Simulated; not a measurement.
# V_Mg in MgS (F-43m), charge 0, part 2 of 2

Aim: the structure, spin and electronic states of V_Mg in MgS (F-43m) with charge 0. The model is a cell of 54 host atoms with 1 Mg taken out.

Plane-wave PAW DFT, r2SCAN; relaxation and single points of a defect supercell.

So far: Set-up; Geometry, r2SCAN.

### 3. Single point on the relaxed structure

Level of this step: plane-wave PAW DFT, r2SCAN; single point of a neutral defect supercell on the structure relaxed with r2SCAN; PAW set soft_1.

The relaxed structure is kept and the sampling changed to a 2×2×2 shifted mesh. This run also reports how far each state near the gap is spread.

The sampling is now a 2×2×2 shifted mesh.

Input file q0.point/input.yaml:

```yaml
crystal:
  checkpoint: "../q0.relax_smeared.run"
  host: checkpoint
basis:
  ecutwfc: 500
  xc_grid: 2
hamiltonian:
  xc: r2scan
  pseudopotentials: { kind: paw, paw: { folder: soft_1 } }
kpoints:
  mp_grid: { grid: [2, 2, 2], shift: [0.5, 0.5, 0.5] }
scf:
  occupations: { method: fermi_dirac, width: 0.01 }
  max_iter: 60
output:
  forces: true
  eigenvalues: true
  charged_corrections:
    epsilon: 4.14
    static_epsilon: 6.73
    defect_position: [0.333333, 0.666667, 0.666667]
  eigenstates: { localisation: true }
  populations: true
  band_densities: [{ bands: [v1, v1] }, { bands: [c1, c1] }]
  write_density: true
  write_potential: true
  volumetric_format: npy
checkpoint:
  read: "../q0.relax_smeared.run"
  write: "../q0.point.run"
  compress: false
  write_wavefunctions: false
  write_every: 100000
```

Launch:

```
> dft run input.yaml --threads 4 --pin off --max-ram 15073MiB --backend cpu --events-out ev --progress --plain --runs-dir out
```

Numbers of over 12 decimals in the logs are rounded to 6 here.

Log:

```text
[...]
crystal.checkpoint: the structure is that of <dir>, a `relax` run, at its step 6: its result, under r2scan at a charge of 0 e; 53 atoms read, 0 with a starting moment; crystal.structure_sha256 for this input is
[...]
Crystal: 53 atoms, lattice volume = 1226.153 Å³
Basis set: ecut = 500 eV, 30923 PW (Γ), exchange–correlation on 180×180×180 points (8 copies of the dense FFT grid, shifted against one another)
Bands: 264, of which v1, the nominal top of the filled ones, is band 211 counted from 1 (210 counted from 0)
Symmetry: 1 space group operations
[...]
k-points: 4 of 8 (time reversal used)
[...]
Stability of the state it starts from, as read at its close in the unpolarized treatment: not read negative (Ritz values of 1 − χ₀K, real part plus size of imaginary part, from 1.1 to 1.2, by its mixing steps under no symmetry)
[...]
SCF iter  19: F=-74625.230568 eV  HF=-74625.230568 eV  |F-HF|=3.05e-8  |Δ(HF+E_count)|=   1.91e-8  Δρ=1.15e-6  dr2=4.33e-8  dr2_τ=2.87e-10  ethr=2.37e-11  ⟨swp⟩=20.5  Hψ=8804  notcnv=0
SCF 1 converged in 19 iterations: F = -74625.230568 eV  dr2 = 4.33e-8
[...]
SCF converged after 19 iterations
Free energy (F): -74625.230568 eV
[...]
Internal energy: -74625.210999 eV  (E = F + TS)
E sigma→0 (E₀):  -74625.220783 eV
Entropy (-TS):   -0.019569 eV (-0.369 meV/atom)
Fermi energy:    2.929841 eV
[...]
--- Forces (eV/Å), atoms counted from 1 ---
  atom   1  Mg     0.00559370     0.00264875     0.00355559
  atom   2  S     -0.01181327    -0.00338833    -0.00614682
  [... 15 atoms left out ...]
  atom  18  S     -0.00936326     0.07603165     0.06631673
  [... 2 atoms left out ...]
  atom  21  Mg    -0.00550249     0.01039014    -0.01443775
  [... 1 atom left out ...]
  atom  23  Mg     0.01580011    -0.03848298     0.00635693
  [... 6 atoms left out ...]
  atom  30  S      0.02854603    -0.01270574    -0.03053965
  atom  31  Mg     0.01018250     0.00566864    -0.03731697
  [... 1 atom left out ...]
  atom  33  Mg     0.02741216     0.02844451    -0.00096233
  atom  34  S      0.00488317    -0.04011777    -0.00887481
  atom  35  S      0.03398078    -0.03300352    -0.04685485
  [... 10 atoms left out ...]
  atom  46  Mg    -0.00540365     0.00796922    -0.01840415
  [... 3 atoms left out ...]
  atom  50  Mg    -0.00338722    -0.02180532     0.00270241
  [... 3 atoms left out ...]
  max |Σ_I F_I| component: 1.69e-2 eV/Å
--- Band table (eV) ---
[...]
[... further k-points left out ...]
--- Löwdin populations: 53 sites ---
  site symbol       q [e]
     0     Mg      8.5644
     1      S      7.3192
  [... 15 atoms left out ...]
    17      S      7.0493
  [... 2 atoms left out ...]
    20     Mg      8.5632
  [... 1 atom left out ...]
    22     Mg      8.5632
  [... 6 atoms left out ...]
    29      S      7.0696
    30     Mg      8.5633
  [... 1 atom left out ...]
    32     Mg      8.5627
    33      S      7.0703
    34      S      7.0919
  [... 10 atoms left out ...]
    45     Mg      8.5632
  [... 3 atoms left out ...]
    49     Mg      8.5636
  [... 3 atoms left out ...]
  spilling = 0.007092 (of n_electrons = 422.000000)
--- Band densities, each state counted as filled ---
  window                                       electrons  max residual (eV)  cut levels
  bands: [v1, v1]                               2.000000             6.1e-9           0
  bands: [c1, c1]                               2.000000             2.1e-8           0
```

Run time: 3.3 min. Hardware: 4 threads of Arm Neoverse V2, shared host; peak memory 7.1 GiB; 12 min of CPU time.

Under r2SCAN at a 2×2×2 shifted mesh the largest force component on this structure is 0.08 eV/Å.

States next to the filling edge at the first k-point, on the run's own zero (eigenstates.tsv). The participation number counts the atoms that a state is spread over, of 53; bands count from 0.

```tsv
spin	band	energy (eV)	occupation	participation	largest share on	share
both	205	2.403	2.00	26.6	S35	0.09
both	206	2.404	2.00	25.2	S35	0.09
both	207	2.520	2.00	27.3	S22	0.06
both	208	2.526	2.00	27.9	S10	0.06
both	209	2.827	2.00	3.4	S35	0.52
both	210	2.942	0.44	4.1	S34	0.35
both	211	2.953	0.18	4.7	S18	0.41
both	212	7.143	0.00	51.7	Mg19	0.02
both	213	7.614	0.00	48.9	Mg44	0.03
both	214	7.626	0.00	49.1	Mg9	0.03
both	215	7.633	0.00	48.5	Mg9	0.03
```

Löwdin populations of the atoms near the centre, and their excess over far atoms of the same element, which can also hold differences between inequivalent host sites (the log counts sites from 0):

```tsv
atom	distance from the centre (Å)	electrons	excess
S34	2.51	7.070	-0.227
S35	2.53	7.092	-0.206
S30	2.55	7.070	-0.228
S18	2.75	7.049	-0.248
Mg23	3.97	8.563	-0.001
Mg50	3.97	8.564	-0.001
Mg31	3.97	8.563	-0.001
Mg33	3.98	8.563	-0.002
```

Valence density in the ac plane at fractional y = 0.667, through the centre, with atoms of Mg within 0.45 Å of it. It is the smooth field of the valence electrons, not physical close to the nuclei.

Values in e/Å³, 13 rows by 16 columns, each cell a mean:
```
 5  0  0  0  0  7  2  0  0  0  4  3  0  0  0  1
 0  0  0  0  0  0  0  0  0  0  0  0  0  0  0  0
 0  1  0  0  0  0  0  1  0  0  0  0  1  0  0  0
 1  0  0  0  0  0  0  0  0  0  3  1  0  0  0  3
10  0  0  0  0  0  0  0  0  0 10  6  0  0  0  6
 0  0  0  0  0  0  0  0  0  0  0  0  0  0  0  0
 0  1  0  0  0  0  0  0  0  0  0  0  1  0  0  0
 0  1  1  0  0  1  0  1  0  0  1  0  1  1  0  0
11  0  0  0  2 15  1  0  0  0 13  5  0  0  0  6
 2  0  0  0  0  1  0  0  0  0  0  1  0  0  0  0
 0  0  0  0  0  0  0  0  0  0  0  0  0  0  0  0
 0  1  1  0  0  0  1  1  0  0  0  0  1  0  0  0
 7  0  0  0  2 10  1  0  0  1 11  2  0  0  0  7
```
Columns run along a (12.0 Å), rows up along c (12.0 Å). Atoms in or near the plane, at fractional coordinates: Mg at (0.00, 0.00), Mg at (0.00, 0.33), Mg at (0.00, 0.66), Mg at (0.34, 0.00), Mg at (0.33, 0.34), Mg at (0.66, 0.00), Mg at (0.67, 0.34), Mg at (0.67, 0.66).

Electrostatic potential energy in the ac plane at fractional y = 0.667, through the centre, with atoms of Mg within 0.45 Å of it. With pseudopotentials it is smooth inside the atoms' cores, unlike the true potential.

Values in eV, 13 rows by 16 columns, each cell a mean:
```
-39  -5   6   7  -3 -41 -21   4   7   3 -27 -31   2   7   6 -13
  3   4   7   9   8   5   2   5   8   8   6   3   4   7   8   7
  3  -2   6   9  10   9   1  -4   5   5   6   2  -5   4   6   5
-11   3   6   9  10  10   8   1   3  -6 -30  -5   1   3  -1 -28
-56  -3   7   9  10  10  10   9   8  -1 -50 -43   2   7   3 -37
 -5   1   7   9   9   9   9   9   9   7   2  -4   3   7   7   4
  5  -1   4   7   7   7   3   4   7   7   7   3  -1   6   7   7
 -1  -2  -2   3  -9  -9   2  -3   3  -3 -15   0  -4   0   2  -9
-55  -3   6   5 -23 -65 -16   5   6  -6 -61 -37   3   6   2 -44
-22  -4   6   8   4 -13  -9   5   8   6  -5 -14   2   7   7  -1
  5   2   6   8   8   6   2   5   7   7   7   3   3   7   7   7
  3  -5  -3   5   2   3  -1  -6   4   2   1   2  -6   2   3  -1
-37   1   4   4 -24 -48  -6   4   5 -11 -55 -19   3   5   0 -47
```
Columns run along a (12.0 Å; values clipped at the 3rd and 97th percentile), rows up along c (12.0 Å). Atoms in or near the plane, at fractional coordinates: Mg at (0.00, 0.00), Mg at (0.00, 0.33), Mg at (0.00, 0.66), Mg at (0.34, 0.00), Mg at (0.33, 0.34), Mg at (0.66, 0.00), Mg at (0.67, 0.34), Mg at (0.67, 0.66).

From the caveats of place-levels on the r2SCAN run of this state at a 2×2×2 shifted mesh, each cut to its opening words:

- charge 0: its alignment with the host at atomic sites is doubtful: the mean over the far sites moves by -0.1019 eV from their farther parts to their nearer, more than [...]

### 4. Outcome

* charge: 0
* total moment: none, the run has no spin polarisation
* energy over the lowest state of this charge, uncorrected: 0.33 eV
* energy gained in the first finished relaxation of this state as set up: 0.56 eV, from the randomly displaced start
* largest displacement from the ideal sites: 0.30 Å
* atoms nearest to the centre: S 2.51, S 2.53, S 2.55, S 2.75, Mg 3.97, Mg 3.97, Mg 3.97, Mg 3.98, Mg 3.98, Mg 3.99, Mg 3.99, Mg 4.00, Mg 4.01, Mg 4.03 Å
* states at the filling edge: filled in part

**Reading.** At charge 0 the cell relaxes by 0.56 eV from its start (a figure that depends in part on that start) in its first finished relaxation; after the last one (r2SCAN) atoms stand up to 0.30 Å from the ideal sites. place-levels (r2SCAN) holds charge 0 at 2 μB (lowest) and 0 μB (0.33 eV over the lowest), and puts (+1/0) at 0.27 eV and (0/−1) at 0.95 eV above the valence top, with a gap of 4.14 eV. Another run of this charge, with another spin or start, lies 0.33 eV lower under r2SCAN at a 2×2×2 shifted mesh, so this is not the ground state. The energy fell by 0.557 eV from the randomly displaced start; against the sites as typed, S18 ends farthest off, by 0.30 Å, once the mean shift is taken out. Under r2SCAN at a 2×2×2 shifted mesh, some levels at the filling edge are filled in part, under a smearing of 0.01 eV. Fixed occupations did not converge here, and a width of 0.01 eV did. What this leaves open: r2SCAN makes the gap too small and tends to spread out bound carriers.

[Logs are printed without paths, hosts, clocks, repeated set-up lines and the standing remarks that a program may print on its own settings, such as how far it seeks lower states.]

[Hosts, paths, dates, database ids (printed as entryN), source tags and the programs' standing remarks are cut or masked in the printed files.]

[A defect's name tells the site on which it was built; relaxed atoms can leave that site.]

[For some hosts the program warned that the k-mesh of the response run may be too coarse for force constants and the static dielectric constant; such warnings are not shown here.]
